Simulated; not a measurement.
# Bands by layer and vacuum level of monolayer CdCl2, part 3 of 3

How far below the vacuum do the levels of monolayer CdCl2 lie, and where along the normal do they sit?

DFT, PBEsol, plane-wave PAW, default files, scalar-relativistic (the session's first sound run).

So far, gap on the k-mesh (eV): step 2 (relaxing the atoms) 3.71.

### Step 3. Bands by layer (continued)

The intensity has structure finer than the step of the table below, so its rows give means over 1 eV, whole bins alone (the curve runs from -15.2 to 1.45 eV). Peaks (eV: height): Cl K-beta -0.8: 99.6; Cl K-beta, E along x -0.7: 96.5; Cl K-beta, E along y -0.7: 96.4; Cl K-beta, E along z -0.8: 107; Cl L2,3 -13.2: 98.8.

Shapes are the site's partial DOS without matrix elements, which overweights lines from ligand s bands. Table of intensity by emission energy less the core level's binding energy, zero at the valence-band maximum; means over each step; values in % of the unpolarised maximum:

```
emission energy less the core level's binding energy (eV)  Cl K-beta  Cl K-beta, E along x  Cl K-beta, E along y  Cl K-beta, E along z  Cl L2,3
                                                      -14      0.254                 0.192                 0.192                 0.380     15.0
                                                      -13      0.389                 0.240                 0.240                 0.688     66.7
                                                      -12      0.315                 0.275                 0.275                 0.395     8.02
                                                      -11      0.351                 0.343                 0.343                 0.366     1.83
                                                      -10      0.451                 0.454                 0.454                 0.446    0.820
                                                       -9      0.642                 0.658                 0.659                 0.610    0.475
                                                       -8       1.13                  1.19                  1.19                 0.995    0.334
                                                       -7       3.80                  4.27                  4.28                  2.85    0.530
                                                       -6       5.79                  5.80                  5.81                  5.76     2.22
                                                       -5       3.30                  3.27                  3.27                  3.34    0.273
                                                       -4       8.25                  8.70                  8.72                  7.33    0.266
                                                       -3       22.7                  21.6                  21.6                  24.9     1.55
                                                       -2       40.7                  38.9                  38.8                  44.4    0.460
                                                       -1       85.1                  82.7                  82.6                  89.9    0.199
                                                        0       53.4                  58.4                  58.4                  43.5   0.0843
```

Window up to 9.5 eV. Shell moments, by row:

```
element  shell  occupied states an atom  centre of occupied part (eV)  rms width of occupied part (eV)  centre up to the window's top (eV)  rms width up to the window's top (eV)
     Cl     3s                    1.952                        -12.72                            1.849                              -12.33                                  3.163
     Cl     3p                    5.616                        -1.386                            1.422                             -0.9969                                  2.129
     Cd     5s                   0.6592                        -5.417                            4.271                               1.517                                  5.591
     Cd    5p*                    0.213                        -1.857                            1.682                               8.008                                  1.808
     Cd     4d                    9.984                        -6.061                            1.335                              -6.054                                  1.373
```

The spectra weight each projected shell by its atomic cross section (Dirac–Hartree–Slater) and angular factor, for linear light with the analyser at 54.7° from the polarisation. Broadening, on top of any smearing of the DOS itself: a Gaussian of 0.45 eV and a Lorentzian of 0.05 eV plus 0.03 times the binding energy (full widths), Fermi edge at 77 K. Each atom is damped by exp[−depth/(λ cos θ)], θ = 0° from the normal, λ from the universal curve. Curves are cut 10 eV under the photon energy, above any shell that the free atom's threshold puts out of reach, or at the lower edge of the window: 15.2 eV at 60 eV, 15.2 eV at 1486.7 eV and 15.2 eV at 9251.7 eV. A star in tables and legends marks shells that hold the states left over by the projection (0.8 % of the filled ones), a stand-in for orbitals that the files don't project on. Dipole terms alone, which is rough above 3 keV; no background, satellites or final-state effects.

Share of each shell in the spectrum's area (%), by photon energy:

```
shell  60 eV  1486.7 eV  9251.7 eV
Cl 3s    3.4       13.9       40.2
Cl 3p    8.7       12.2        6.9
Cd 5s    0.1        0.7        5.1
Cd 4d   87.8       73.1       47.5
```

Regions along c: top from 10.0 to 14.3 Å, middle from 8.2 to 9.6 Å.

States with weight above 0.08 nearest the zero at M of the zone, within the window kept, -6.1 to 6.8 eV (levels that the program groups as degenerate share a row):

```
E (eV)  weight, total  weight, top  weight, middle
 -5.99           1.00         0.03            0.83
 -5.99           1.00         0.05            0.83
 -3.36           1.00         0.27            0.30
 -1.94           1.00         0.39            0.10
 -1.23           1.00         0.19            0.27
 -1.22           1.00         0.36            0.27
 -1.00           1.00         0.37            0.13
 -0.88           1.00         0.42            0.04
  6.04           1.00         0.24            0.40
  6.71           1.00         0.17            0.33
```

States with weight above 0.08 nearest the zero at Γ of the zone, within the window kept, -6.1 to 6.8 eV (levels that the program groups as degenerate share a row):

```
E (eV)  weight, total  weight, top  weight, middle
 -6.03           1.00         0.00            0.97
 -2.50           1.00         0.26            0.31
 -0.96           1.00         0.34            0.13
 -0.96           1.00         0.39            0.13
 -0.45           1.00         0.30            0.21
  0.00           1.00         0.27            0.10
  0.00           1.00         0.54            0.10
  3.71           1.00         0.25            0.29
  5.99           1.00         0.34            0.15
```

States with weight above 0.08 nearest the zero at X of the zone, within the window kept, -6.1 to 6.8 eV (levels that the program groups as degenerate share a row):

```
E (eV)  weight, total  weight, top  weight, middle
 -6.04           1.00         0.06            0.82
 -6.00           1.00         0.01            0.88
 -3.43           1.00         0.50            0.24
 -1.95           1.00         0.27            0.22
 -0.79           1.00         0.17            0.20
 -0.66           1.00         0.28            0.15
 -0.57           1.00         0.01            0.16
 -0.07           1.00         0.82            0.06
  4.93           1.00         0.18            0.34
```

The largest force component on a free atom is 0.029 eV/Å, so the atoms are at rest for these settings too.

### Step 4. With spin–orbit coupling

This step: DFT, PBEsol, plane-wave PAW, default files, with spin-orbit coupling.

Spin–orbit coupling splits and shifts levels of heavy atoms, so the bands are solved again with spinors.

Input file input.yaml:

```yaml
crystal:
  lattice:
    - [3.8938675337, 0.0003735717, 0.0]
    - [0.0065840323, 3.8940895372, 0.0]
    - [0.0, 0.0, 17.820760458]
  atoms:
    - { symbol: Cl, position: [0.3378973859, 0.1680160035, 0.584376653] }
    - { symbol: Cd, position: [0.8380637158, 0.1675999695, 0.4999455411] }
    - { symbol: Cl, position: [0.8372427743, 0.667687156, 0.4155500439] }
kpoints:
  mp_grid: { grid: [8, 8, 1] }
  band_path:
    path: [[0.5, 0.5, 0.0], [0.0, 0.0, 0.0], [0.5, 0.0, 0.0], [0.5, 0.5, 0.0]]
    npoints: 20
scf:
  occupations: { method: fermi_dirac, width: 0.02 }
  n_extra_bands: 16
hamiltonian:
  xc: pbesol
  pseudopotentials: { kind: paw_fr }
output:
  forces: true
  write_potential: true
  volumetric_format: []
  fatbands: true
magnetization:
  noncollinear: true
  spin_orbit: true
```

The run is started by

```sh
$ dft run input.yaml --threads 2 --pin off --max-ram 4096MiB --backend cpu --events-out ev --progress --plain --runs-dir out
```

Numbers of over 12 decimals in the logs are rounded to 6 here.

Log:

```text
[...]
non-collinear run that drives no moment, with spin-orbit: no starting moment large enough to seed its density (crystal.atoms[].spin), no starting occupations that ask for one, no magnetisation constraint and no magnetic field, so the semilocal B_xc is pinned to zero
Crystal: 3 atoms, lattice volume = 270.217 Å³
Basis set: ecut = 420 eV, 5347 PW (Γ), exchange–correlation on 54×54×240 points (8 copies of the dense FFT grid, shifted against one another)
Bands: 50, of which v1, the nominal top of the filled ones, is band 34 counted from 1 (33 counted from 0)
Symmetry: 1 space group operations + 1 with time reversal
[...]
k-points: 34 of 64 (time reversal used)
Projection manifold: j_resolved (fully-relativistic pseudo-atomic orbitals)
[...]
SCF iter   1: F=—  HF=-10311.988853 eV  |F-HF|=—  |Δ(HF+E_count)|=         —  Δρ=1.78e-2  dr2=2.06e0  dr2_m=0.00e0 (ungated)  ethr=3.10e-3  |M|=0.00e0 ∫|m|=0.00e0 μB  |m|>n=0.0e0 m-floor=0.0e0 τ_xc=0.0e0  β_m=0.30  ⟨swp⟩=10.9  Hψ=10231  notcnv=0  defer=102
[...]
spin=Noncollinear: Resta preconditioning applied to the charge; magnetization (m_x, m_y, m_z) channels mix plain (no charge-response kernel on spin).
SCF iter   2: F=—  HF=-10311.450805 eV  |F-HF|=—  |Δ(HF+E_count)|=   5.38e-1  Δρ=9.43e-3  dr2=4.04e-1  dr2_m=0.00e0 (ungated)  ethr=3.10e-3  |M|=0.00e0 ∫|m|=0.00e0 μB  |m|>n=0.0e0 m-floor=0.0e0 τ_xc=0.0e0  β_m=0.41  ⟨swp⟩=3.1  Hψ=2684  notcnv=0  defer=352
[...]
SCF iter   8: F=-10311.323583 eV  HF=-10311.323583 eV  |F-HF|=2.93e-9  |Δ(HF+E_count)|=   5.84e-7  Δρ=3.43e-6  dr2=2.96e-8  dr2_m=0.00e0 (ungated)  ethr=2.94e-10  |M|=0.00e0 ∫|m|=0.00e0 μB  |m|>n=0.0e0 m-floor=0.0e0 τ_xc=0.0e0  ⟨swp⟩=21.5  Hψ=15007  notcnv=0
SCF 1 converged in 8 iterations: F = -10311.323583 eV  dr2 = 2.96e-8
[...]
SCF converged after 8 iterations
Magnetization: |M| = 0.0000 μB,  M = (+0.0000, +0.0000, +0.0000) μB
Absolute magnetization: 0.0000 μB (∫|m|)
  site 0: m = (+0.0000, +0.0000, +0.0000) μB, |m| = 0.0000 μB  (R = 1.01 Å)
  site 1: m = (+0.0000, +0.0000, +0.0000) μB, |m| = 0.0000 μB  (R = 1.01 Å)
  site 2: m = (+0.0000, +0.0000, +0.0000) μB, |m| = 0.0000 μB  (R = 1.01 Å)
Free energy (F): -10311.323583 eV
[...]
Internal energy: -10311.323583 eV  (E = F + TS)
E sigma→0 (E₀):  -10311.323583 eV
Fermi energy:    -2.763428 eV
[...]
--- Forces (eV/Å), atoms counted from 1 ---
  atom   1  Cl     0.00150703    -0.00017536     0.02132142
  atom   2  Cd    -0.00186306     0.00098397     0.00270909
  atom   3  Cl     0.00035443    -0.00080780    -0.02404373
  max |Σ_I F_I| component: 1.32e-5 eV/Å
--- Band table (eV; the first three rows and the last of 34) ---
  k-point 0: bands = [... 30 lower, -4.6631, -4.6631, -4.6133, -4.6133, -0.9340, -0.9340, 1.3447, 1.3447, ... 12 higher]
  k-point 1: bands = [... 30 lower, -4.8139, -4.8050, -4.6462, -4.6332, -0.6895, -0.6806, 1.6726, 1.6992, ... 12 higher]
  k-point 2: bands = [... 30 lower, -5.0513, -5.0226, -4.6675, -4.6507, -0.2063, -0.1907, 2.4196, 2.4873, ... 12 higher]
  k-point 33: bands = [... 30 lower, -5.6365, -5.6365, -5.5145, -5.5145, 1.4018, 1.4018, 2.0178, 2.0178, ... 12 higher]
```

Run time: 3 min. Hardware: 2 threads of Arm Neoverse V1, shared host; peak memory 1.2 GiB; 5.9 min of CPU time.

Numbers from this step:

| Quantity | Value |
| --- | --- |
| free energy | -10311.3236 eV |
| Fermi energy | -2.763 eV |
| gap on the k-mesh | 3.679 eV |
| gap on the path | 3.679 eV |
| least direct gap on the path | 3.679 eV |
| valence top on path | 0 eV |
| ionisation potential, upper face | 7.848 eV |
| upper vacuum level less the lowest empty level (Kohn–Sham affinity) | 4.169 eV |
| ionisation potential, lower face | 7.848 eV |

The electronic bands at the labelled points (eV, zero at the valence-band maximum; v1 is the highest filled band, c1 the lowest empty one):

```
  point     v4     v3     v2     v1
      M  -1.02  -1.02  -0.90  -0.90
halfway  -0.54  -0.51  -0.44  -0.39
      Γ  -0.05  -0.05   0.00   0.00
halfway  -0.44  -0.41  -0.05  -0.04
      X  -0.59  -0.59  -0.10  -0.10
halfway  -0.76  -0.75  -0.56  -0.55
      M  -1.02  -1.02  -0.90  -0.90
```

The two runs compared:

```
                                                                quantity  this run  base run  difference
                                   ionisation potential, upper face (eV)    7.8484    7.8769     -0.0285
upper vacuum level less the lowest empty level (Kohn–Sham affinity) (eV)    4.1691    4.1707    -0.00160
                                                  gap on the k-mesh (eV)    3.6793    3.7061     -0.0268
```

### Step 5. What came out

| Property | Result |
| --- | --- |
| ionisation potential | 7.88 eV |
| electron affinity (Kohn–Sham) | 4.17 eV |

**Reading.** The valence top of monolayer CdCl2 lies 7.88 eV below the vacuum and the lowest empty level 4.17 eV without spin–orbit coupling (7.85 and 4.17 eV with it). The gap on the path is direct at Γ. At 1486.7 eV the valence spectrum has its highest listed peak within 13 eV at 6.2 eV (Cd 4d). The shell named is the one with most of the intensity, cross sections included, not always the one with most states there. In the main run, from 1486.7 eV towards hard X-rays the Cl 3s share grows by 26 points, as its cross section falls more slowly with photon energy than those of the shells it gains on. With spin-orbit coupling on, the ionisation potential moves from 7.88 to 7.85 eV. The structure comes from a computed Materials Project entry, not from a measurement. Semilocal functionals put filled localised shells such as Cd 4d too near the top of the filled states. The affinity uses the Kohn–Sham gap, which is too small, so the true affinity is lower and the true ionisation potential usually higher.

[Logs are printed without paths, hosts, clocks, repeated set-up lines and the standing remarks that a program may print on its own settings, such as how far it seeks lower states.]

[Hosts, paths, dates, database ids (printed as entryN), source tags and the programs' standing remarks are cut or masked in the printed files.]

[Maps of the electrostatic potential energy from the program leave out the sawtooth potential of an applied field or a dipole correction, so their vacuum need not be flat; work functions include it.]
